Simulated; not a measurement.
# Calculated records

## Lattice dynamics of Ac (Fm-3m, 1 atom in the cell)

The structure is cubic, space group Fm-3m (No. 225). The conventional cell has a = 5.311 Å, b = 5.311 Å, c = 5.311 Å, α = 90.00°, β = 90.00°, γ = 90.00°. Ac has 12 Ac at 3.76 Å nearest.

- method: DFT PBEsol, scalar-relativistic, plane waves, PAW
- program: unnamed code
- settings of one run: cutoff 590 eV, 16×16×16 k-mesh, 4×4×4 q-mesh, Methfessel-Paxton occupations, smearing width 0.2 eV
- cost: 3 runs, 7.1 min in all on 4 threads of Arm Neoverse V2, shared host (the runs of this entry)
- notes: The volume was held at that of the database entry and not relaxed, so the modes belong to a cell under 3.81 GPa at this level. With no gap, or one that is small against the smearing, the frequencies hang on the k mesh and the smearing, most of all near Kohn anomalies. Spin-orbit coupling is left out, which can matter for the heavy elements here. These are harmonic frequencies at zero temperature: anharmonic shifts, linewidths and thermal expansion are left out.
- space group (within 0.01 Å): Fm-3m
- volume per atom: 37.5 Å³
- electronic character: no gap on this mesh
- lowest mode on the q mesh (acoustic modes at Γ apart): 23.2 cm⁻¹
- highest frequency on the path or at a solved wavevector: 97.8 cm⁻¹
- zero-point energy per atom: 10.3 meV
- heat capacity at 300 K: 24.8 J/(mol atoms K)
- vibrational entropy at 300 K: 59.1 J/(mol atoms K)
- Debye temperature (second moment): 106 K
- imaginary modes on the 4×4×4 q mesh: none

The structure is a minimum as far as tested: no mode is imaginary at the 8 irreducible wavevectors of the 4×4×4 mesh, and the softest away from the acoustic zeros lies at 23 cm⁻¹. The volume was held at that of the database entry and not relaxed, so the modes belong to a cell under 3.81 GPa at this level.

[Hosts, paths, dates, database ids (printed as entryN), source tags and the programs' standing remarks are cut or masked in the printed files.]
